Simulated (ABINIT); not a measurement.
# Beyond one shot: WS2 (Tungstenite), part 3 of 3

Aim: iterate the self-energy on WS2 (Tungstenite) and follow the gap from cycle to cycle.

ABINIT 10.8.3; LDA and many-body steps on it, plane waves. Known limits of the many-body steps: not at the basis limit; no spin-orbit coupling; coarse k mesh.

So far. Step 8 (evGW0, cycle 4): Against the cycle before, the gap moves by −0.004 eV. Step 11 (evGW, cycle 1): Against G0W0 in ABINIT (3×3×1 mesh, 346 bands, screening to 179.6 eV, Godby-Needs plasmon pole), the gap moves by +0.153 eV.

### Step 13. Screening, 3×3×1 mesh, 346 bands, screening to 179.6 eV

This step: RPA screening on LDA from quasiparticle energies, plane waves, norm-conserving pseudopotentials.

Input file run.abi:

```
acell 3*1.0 Angstrom
rprim 
  3.153199999992 0.000000000002 0.000000000000
  -1.576599999998 2.730751303206 0.000000000000
  0.000000000000 0.000000000000 12.323000000000
ntypat 2
znucl 74 16
natom 6
typat 1 1 2 2 2 2
xred 
  0.333333333333 0.666666666667 0.250000000000
  0.666666666667 0.333333333333 0.750000000000
  0.333333333333 0.666666666667 0.622500000000
  0.666666666667 0.333333333333 0.122500000000
  0.333333333333 0.666666666667 0.877500000000
  0.666666666667 0.333333333333 0.377500000000
pp_dirpath "pseudos"
pseudos "W.upf, S.upf"
ecut 29
ngkpt 3 3 1
nshiftk 1
shiftk 0 0 0
kptopt 1
chksymbreak 0
istwfk *1
occopt 1
irdwfk 1
optdriver 3
nband 346
ecuteps 6.6
inclvkb 2
awtr 1
symchi 1
irdqps 1
gwcalctyp 10
nqptdm 2
qptdm 
  0.3333333333 0.0000000000 0.0000000000
  0.3333333333 0.3333333333 0.0000000000
indata_prefix "in"
outdata_prefix "out"
tmpdata_prefix "tmp"
```

Input file mrgscr.stdin:

```
2
merged
q0_SCR
out_SCR
1
```

Command:

```sh
OMP_NUM_THREADS=1 mpirun -n 4 abinit run.abi > log; mrgscr < mrgscr.stdin
```

Numbers of over 12 decimals in the logs are rounded to 6 here.

The program printed:

```text
.Version 10.8.3 of ABINIT. v10.8.2 released Aug 2026.

 Symmetries : space group P6_3/m m c (#194); Bravais hP (primitive hexag.)
[... echo of the input left out ...]
== DATASET  1 ==================================================================
-   mpi_nproc: 4, omp_nthreads: 1 (-1 if OMP is not activated)

--- !DatasetInfo
iteration_state: {dtset: 1, }
dimensions: {natom: 6, nkpt: 3, mband: 346, nsppol: 1, nspinor: 1, nspden: 1, mpw: 5373, }
cutoff_energies: {ecut:  29.0, pawecutdg:  -1.0, }
[...]
q-point number  2        q = ( 0.333333, 0.333333, 0.000000) [r.l.u.]
--------------------------------------------------------------------------------
[... chi0 elements left out ...]
  Average fulfillment of the sum rule on Im[epsilon] for q-point    3 :     91.50  [%]

== END DATASET(S) ==============================================================
================================================================================

 -outvars: echo values of variables after computation  --------
           etotal      0.0000000000E+00
            nband         346
             nkpt           3
          spgroup         194
 [... the other variables as echoed above ...]

 Calculation completed.
```

The job ended after 39 s (4 MPI ranks of Arm Neoverse V1, shared host; peak memory 1.1 GiB).

This step gave:

```yaml
plasma_frequency: 25.99 eV
plane_waves_in_the_screening_matrix: 573
```

This screening reads the quasiparticle levels of the cycle before.

### Step 14. evGW, cycle 2

This step: evGW on LDA, plane waves, norm-conserving pseudopotentials.

run.abi: that of step 13 with these lines changed.

```diff
@@ -27,14 +27,20 @@
 irdwfk 1
-optdriver 3
+optdriver 4
 nband 346
-ecuteps 6.6
-inclvkb 2
-awtr 1
-symchi 1
-irdqps 1
 gwcalctyp 10
-nqptdm 2
-qptdm 
+ecutsigx 29
+symsigma 1
+nkptgw 3
+kptgw 
+  0.0000000000 0.0000000000 0.0000000000
   0.3333333333 0.0000000000 0.0000000000
   0.3333333333 0.3333333333 0.0000000000
+bdgw 
+  13 32
+  13 32
+  13 32
+ecuteps 6.6
+irdscr 1
+ppmodel 1
+irdqps 1
 indata_prefix "in"
```

Command:

```sh
OMP_NUM_THREADS=1 mpirun -n 4 abinit run.abi > log
```

The program printed:

```text
.Version 10.8.3 of ABINIT. v10.8.2 released Aug 2026.

 Symmetries : space group P6_3/m m c (#194); Bravais hP (primitive hexag.)
[... echo of the input left out ...]
== DATASET  1 ==================================================================
-   mpi_nproc: 4, omp_nthreads: 1 (-1 if OMP is not activated)

--- !DatasetInfo
iteration_state: {dtset: 1, }
dimensions: {natom: 6, nkpt: 3, mband: 346, nsppol: 1, nspinor: 1, nspden: 1, mpw: 5373, }
cutoff_energies: {ecut:  29.0, pawecutdg:  -1.0, }
[...]
Convergence of QP corrections
 >>>>> For spin  1 <<<<<
.  kptgw no:  1; Maximum DeltaE = ( -14.966  -0.000) for band index:  2
.  kptgw no:  2; Maximum DeltaE = (  -0.002  -0.000) for band index:  1
.  kptgw no:  3; Maximum DeltaE = (  -0.002   0.000) for band index:  2

== END DATASET(S) ==============================================================
================================================================================

 -outvars: echo values of variables after computation  --------
           etotal      0.0000000000E+00
            nband         346
             nkpt           3
          spgroup         194
 [... the other variables as echoed above ...]

 Calculation completed.
```

It took 5.9 min on 4 MPI ranks; peak memory 1.4 GiB.

This step gave:

```yaml
quasiparticle_gap_on_the_points_computed: 2.140 eV
gap_of_the_density_functional_on_the_mesh: 1.264 eV
k_of_the_valence_top: 0, 0, 0
k_of_the_conduction_bottom: 0.3333, 0.3333, 0
least_direct_quasiparticle_gap_on_the_computed_points: 2.660 eV
```

Against the cycle before, the gap moves by +0.000 eV.

### Step 15. The runs together

Times are wall times on 4 MPI ranks of Arm Neoverse V1, shared host, good to a factor of about two. A run's time includes the screening step that it read.

| run | mesh | bands | screening cutoff (eV) | DFT gap (eV) | gap on the mesh (eV) | direct (eV) | ε∞ used | time |
| --- | --- | --- | --- | --- | --- | --- | --- | --- |
| G0W0 | 3×3×1 | 346 | 179.6 | 1.264 | 1.987 | 2.506 | 17.69 | 2.1 min |
| evGW0, cycle 1 | 3×3×1 | 346 | 179.6 | 1.264 | 2.190 | 2.700 | 17.69 | 7.3 min |
| evGW0, cycle 2 | 3×3×1 | 346 | 179.6 | 1.264 | 2.054 | 2.571 | 17.69 | 7.2 min |
| evGW0, cycle 3 | 3×3×1 | 346 | 179.6 | 1.264 | 2.074 | 2.589 | 17.69 | 7.2 min |
| evGW0, cycle 4 | 3×3×1 | 346 | 179.6 | 1.264 | 2.070 | 2.586 | 17.69 | 7.2 min |
| evGW, cycle 1 | 3×3×1 | 346 | 179.6 | 1.264 | 2.140 | 2.660 | 15.00 | 7.4 min |
| evGW, cycle 2 | 3×3×1 | 346 | 179.6 | 1.264 | 2.140 | 2.660 | 14.73 | 7.4 min |

### Step 16. What came out

| Quantity | Value |
| --- | --- |
| G0W0 | 1.987 eV |
| evGW0, cycle 1 | 2.190 eV |
| evGW0, cycle 2 | 2.054 eV |
| evGW0, cycle 3 | 2.074 eV |
| evGW0, cycle 4 | 2.070 eV |
| evGW, cycle 1 | 2.140 eV |
| evGW, cycle 2 | 2.140 eV |
| known limits | not at the basis limit; no spin-orbit coupling; coarse k mesh |

Only the bands that the input lists are updated; the others, empty or deep, keep the functional's energies or take a rigid shift. The evGW loop starts from the last levels of evGW0, so its cycles and time come on top of those. evGW0 ends at 2.07 eV, +0.08 eV from G0W0, after 4 cycles that took 23 min beside the first screening; the last moved the gap by 0.004 eV. evGW ends at 2.14 eV, +0.15 eV from G0W0, after 2 cycles that took 15 min beside the first screening; the last moved the gap by 0.000 eV. The first cycle of evGW0 takes the full correction, without the factor Z, so it overshoots the one-shot value. Bands and cutoff are finite, so the gap is not at the basis limit. The miss can reach some tenths of an eV and take either sign; the mesh is an error of its own. In the G0W0 runs levels were corrected at 2 k points alone, so a gap called «on the mesh» is the least over those, and an edge elsewhere would be missed. A denser mesh or path gives a starting gap of 0.91 eV: the GW mesh misses a band edge, so its gaps are not the fundamental one. The 3×3×1 mesh is coarse for this cell, which bears on the long-range parts of exchange and screening. In the updated screening the q = 0 part is built from Kohn-Sham bands under a rigid shift, the other q from the quasiparticle levels. The many-body steps are scalar-relativistic: spin-orbit coupling is not in them.

[Paths, hosts, dates, memory and timing lines, banners, echoed tables and standing remarks are left out of the program output.]

[Logs are printed without paths, hosts, clocks, repeated set-up lines and the standing remarks that a program may print on its own settings, such as how far it seeks lower states.]

[Runs of the session that timed out or met a known fault of the program may be left out.]

[Hosts, paths, dates, database ids (printed as entryN), source tags and the programs' standing remarks are cut or masked in the printed files.]

[G0W0 gaps are taken among the corrected bands and points alone; a level outside them can change the order at an edge.]

[Where the unnamed code stands beside ABINIT at settings called matched, ABINIT's density can come from a denser mesh and the files from another edition; pairs whose starting gaps differed by over 0.03 eV were left out, so agreement reads better than it is.]
